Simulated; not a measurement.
# Sensitivity of the G0W0 gap of Bi2Te2Se (layers cut from the bulk crystal)

Aim: change settings of a G0W0 run on Bi2Te2Se (layers cut from the bulk crystal) and see what moves.

Main program and level: unnamed code; G0W0 on PBE, plane waves, PAW; PAW set soft_1.

Report form: the programs' logs are mostly left out.

In doubt: GW ran without a cut-off Coulomb interaction for the vacuum (step 4), so the values of those runs are not to be relied on.

### 1. The structure

The cell holds 5 atoms: 2 Te, 2 Bi and 1 Se. Its edges and angles: a = 4.271 Å, b = 4.271 Å, c = 37.700 Å, α = 90.0°, β = 90.0°, γ = 120.0°. It derives from Bi2Te2Se. Vacuum lies along c.

The structure was relaxed with PBE-D3(BJ). The runs that relaxed it are not among those shown. Spin-orbit coupling is left out unless a step names it. The Coulomb interaction is cut off across the vacuum.

### 2. The base run: 3×3×1 mesh, 329 empty bands, screening to 39 eV, PAW set soft_1 files

Now the one-shot GW correction: screening in the RPA, then the self-energy of the levels asked for. This step takes PAW set soft_1 files.

Input file input.yaml:

```yaml
crystal:
  lattice:
    - [4.2708681807, 0.0, 0.0]
    - [-2.1354340904, 3.6986803407, 0.0]
    - [0.0, 0.0, 37.7]
  atoms:
    - { symbol: Te, position: [0.2195947973, 0.4391895927, 0.4036221036] }
    - { symbol: Bi, position: [0.5529281307, 0.1058562593, 0.4509186081] }
    - { symbol: Se, position: [0.886261464, 0.772522926, 0.5] }
    - { symbol: Bi, position: [0.2195947973, 0.4391895927, 0.5490813919] }
    - { symbol: Te, position: [0.5529281307, 0.1058562593, 0.5963778964] }
  periodic: [true, true, false]
kpoints:
  mp_grid: { grid: [3, 3, 1] }
hamiltonian:
  xc: pbe
  pseudopotentials: { kind: paw, paw: { folder: soft_1 } }
scf:
  occupations: { method: fixed }
gw:
  n_empty_bands: 329
  ecut_chi: 39.0
  qp_bands: [v2, c2]
  qp_kpoints: band_edges
  screening: { model: contour_deformation }
```

On the command line:

```sh
> dft run input.yaml --threads 4 --pin off --max-ram 17510MiB --backend cpu --events-out ev --progress --plain --runs-dir out
```

Wall time 19 s (4 threads of Intel Xeon 6975P-C (Granite Rapids), shared host); peak memory 2.3 GiB; 71 s of CPU time.

This step gave:

```
bands summed                                 : 368
plane waves in the screening matrix          : 327
q-points in the mesh                         : 9
G0W0 gap on the mesh                         : 1.387 eV
k of the valence top                         : 0, 0.3333, 0
k of the conduction bottom                   : 0, 0, 0
starting gap on the mesh                     : 1.252 eV
Z at the valence top                         : 0.7057
Z at the conduction bottom                   : 0.7279
least direct G0W0 gap on the computed points : 1.390 eV
```

The gap on the mesh goes from 1.25 eV to 1.39 eV, a correction of +0.13 eV, though a band edge has moved to another state.

### 3. Variant: taller cell

The cell differs from the one that the last finished run ended in (c 37.700 → 49.700 Å).

Input file input.yaml:

```yaml
crystal:
  lattice:
    - [4.2708681807, 0.0, 0.0]
    - [-2.1354340904, 3.6986803407, 0.0]
    - [0.0, 0.0, 49.7]
  atoms:
    - { symbol: Te, position: [0.2195947973, 0.4391895927, 0.4268924206] }
    - { symbol: Bi, position: [0.5529281307, 0.1058562593, 0.462769246] }
    - { symbol: Se, position: [0.886261464, 0.772522926, 0.5] }
    - { symbol: Bi, position: [0.2195947973, 0.4391895927, 0.537230754] }
    - { symbol: Te, position: [0.5529281307, 0.1058562593, 0.5731075794] }
  periodic: [true, true, false]
kpoints:
  mp_grid: { grid: [3, 3, 1] }
hamiltonian:
  xc: pbe
  pseudopotentials: { kind: paw, paw: { folder: soft_1 } }
scf:
  occupations: { method: fixed }
gw:
  n_empty_bands: 434
  ecut_chi: 39.0
  qp_bands: [v2, c2]
  qp_kpoints: band_edges
  screening: { model: contour_deformation }
```

Wall time 36 s (4 threads); peak memory 3.7 GiB; 2.2 min of CPU time.

The G0W0 gap on the mesh is 1.387 eV.

Against the base:

```csv
setting,base,variant
empty bands,329,434
cell height (Å),37.7,49.7
```

```csv
quantity,variant,base
starting gap on the mesh,1.252,1.252
G0W0 gap on the mesh,1.387,1.387
least direct G0W0 gap on the computed points,1.390,1.390
Z at the valence top,0.706,0.706
Z at the conduction bottom,0.728,0.728
```

### 4. Variant: repeated sheets, Coulomb interaction not cut

The cell differs from the one that the last finished run ended in (c 49.700 → 15.300 Å).

Input file input.yaml:

```yaml
crystal:
  lattice:
    - [4.2708681807, 0.0, 0.0]
    - [-2.1354340904, 3.6986803407, 0.0]
    - [0.0, 0.0, 15.3]
  atoms:
    - { symbol: Te, position: [0.2195947973, 0.4391895927, 0.2625198238] }
    - { symbol: Bi, position: [0.5529281307, 0.1058562593, 0.3790608839] }
    - { symbol: Se, position: [0.886261464, 0.772522926, 0.5] }
    - { symbol: Bi, position: [0.2195947973, 0.4391895927, 0.6209391161] }
    - { symbol: Te, position: [0.5529281307, 0.1058562593, 0.7374801762] }
  periodic: [true, true, true]
kpoints:
  mp_grid: { grid: [3, 3, 1] }
hamiltonian:
  xc: pbe
  pseudopotentials: { kind: paw, paw: { folder: soft_1 } }
scf:
  occupations: { method: fixed }
gw:
  n_empty_bands: 133
  ecut_chi: 39.0
  qp_bands: [v2, c2]
  qp_kpoints: band_edges
  screening: { model: contour_deformation }
```

Wall time 3.8 s (4 threads); peak memory 0.77 GiB.

Against the base:

| setting | base | variant |
| --- | --- | --- |
| empty bands | 329 | 133 |
| cell height (Å) | 37.7 | 15.3 |
| Coulomb cut-off | across the vacuum | none |

```
                                    quantity  variant   base
                    starting gap on the mesh    1.249  1.252
                        G0W0 gap on the mesh    1.523  1.387
least direct G0W0 gap on the computed points    1.523  1.390
                        Z at the valence top    0.713  0.706
                  Z at the conduction bottom    0.744  0.728
```

### 5. Outcome

```yaml
base: 1.39 eV, 19 s
taller_cell: 1.39 eV, 36 s
repeated_sheets_coulomb_interaction_not_cut: 1.52 eV, 3.8 s
```

What this shows: Taller cell: the gap moves by −0.0002 eV. The variant differs from the base in empty bands and cell height together, so the change can't be laid to one of them. Repeated sheets, Coulomb interaction not cut: the gap moves by +0.14 eV and the time by a factor of 0.20; such settings are too crude to quote. The variant differs from the base in empty bands, cell height and Coulomb cut-off together, so the change can't be laid to one of them. All runs here use a coarse mesh and modest cutoffs; they test settings and are not final values. Mesh or cutoff lie under what a gap needs, so these runs test behaviour and cost; their gaps are not to be quoted. Where an edge is built on 6p states of lead, bismuth or thallium, scalar-relativistic gaps usually stand too wide, by a few tenths to over one eV. The mesh in the plane is coarse for a sheet; gap and any exciton binding can still move on denser ones. The many-body steps are scalar-relativistic: spin-orbit coupling is not in them.

[Paths, hosts, dates, memory and timing lines, banners, echoed tables and standing remarks are left out of the program output.]

[Logs are printed without paths, hosts, clocks, repeated set-up lines and the standing remarks that a program may print on its own settings, such as how far it seeks lower states.]

[Runs of the session that timed out or met a known fault of the program may be left out.]

[Cells called generated may have been cut or substituted from an entry of the Crystallography Open Database or the Materials Project.]

[Hosts, paths, dates, database ids (printed as entryN), source tags and the programs' standing remarks are cut or masked in the printed files.]
